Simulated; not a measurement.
# BAs (F-43m): heat capacity C_V against temperature, fitted and tested on a withheld row

System: BAs (F-43m), 1 B and 1 As in the cell. Cell as run: a = 3.401, b = 3.401, c = 3.401 Å, angles 60.0, 60.0, 60.0°, 2 atoms. From the study “BAs (F-43m): from the cell to its phonons”.

Method: DFT PBE, scalar-relativistic, plane waves, PAW. Settings shared by all rows: cutoff 420 eV, 12×12×12 k-mesh, 4×4×4 q-mesh, fixed occupations. The program's warnings: phonon interpolation lacks quadrupole term. Without the field, the optical modes at Γ form one degenerate level at 677 cm⁻¹. These are harmonic frequencies at zero temperature: anharmonic shifts, linewidths and thermal expansion are left out.

Harmonic thermodynamic functions per atom, from the density of states. Interpolated from a 4×4×4 q mesh.

Computed values, one withheld:

| temperature (K) | heat capacity C_V (J/mol-atom/K) |
| --- | --- |
| 0 | 0.00 |
| 50 | 1.80 |
| 100 | 6.57 |
| 200 | 13.00 |
| 300 | 17.37 |
| 400 | 19.97 |
| 500 | 21.50 |
| 600 | 22.44 |
| 700 | ? |
| 800 | 23.47 |
| 900 | 23.76 |
| 1000 | 23.98 |

Q: What heat capacity C_V should the row at temperature = 700 K hold? Fit a suitable law to the other rows.

**Law.** At high temperature the harmonic heat capacity approaches 3R as C_V = 3R (1 − Θ²/20T²), a straight line in 1/T², with Θ the second-moment Debye temperature. Only rows above 0.85 × 3R are used. In symbols, C_V = c0 + c1 (10⁴/T²), with heat capacity C_V in J/mol-atom/K.

**Fit.** Least squares on 5 rows: the means are 0.0211498 for 10⁴/T² and 23.03 for the value; the sums about the means are Sxx = 6.3161e-4 and Sxy = -0.0522014. So c1 = Sxy/Sxx = -82.648 and c0 = 23.03 − c1 × 0.0211498 = 24.778.

| temperature (K) | 10⁴/T² | computed | fit | computed − fit |
| --- | --- | --- | --- | --- |
| 500 | 0.04 | 21.50 | 21.472 | 0.028 |
| 600 | 0.027778 | 22.44 | 22.482 | -0.042 |
| 800 | 0.015625 | 23.47 | 23.487 | -0.017 |
| 900 | 0.012346 | 23.76 | 23.758 | 0.002 |
| 1000 | 0.01 | 23.98 | 23.952 | 0.028 |

The intercept, 24.78, stands against 3R = 24.94 J/(mol K). From the slope, Θ = √(−20 × 10⁴ c1 / c0) = 817 K. The 1/T⁴ term that the line leaves out flattens the slope, so this Θ is somewhat low.

**Prediction.** At temperature = 700 K, 10⁴/T² = 0.020408, so the law predicts 23.091 J/mol-atom/K. The computed value is 23.06 J/mol-atom/K, 0.031 below the prediction (0.1 % of it). The row lies between fitted rows, so this is an interpolation. The miss is about equal to the rms residual of the fit, 0.027.

Run time: 2.2 min on 4 threads of AMD EPYC 7R43 (Zen 3), shared host (DFPT phonons, PBE, BAs, 2 atoms, k-mesh 12×12×12, cutoff 420 eV, q-mesh 4×4×4).

[Hosts, paths, dates, database ids (printed as entryN), source tags and the programs' standing remarks are cut or masked in the printed files.]
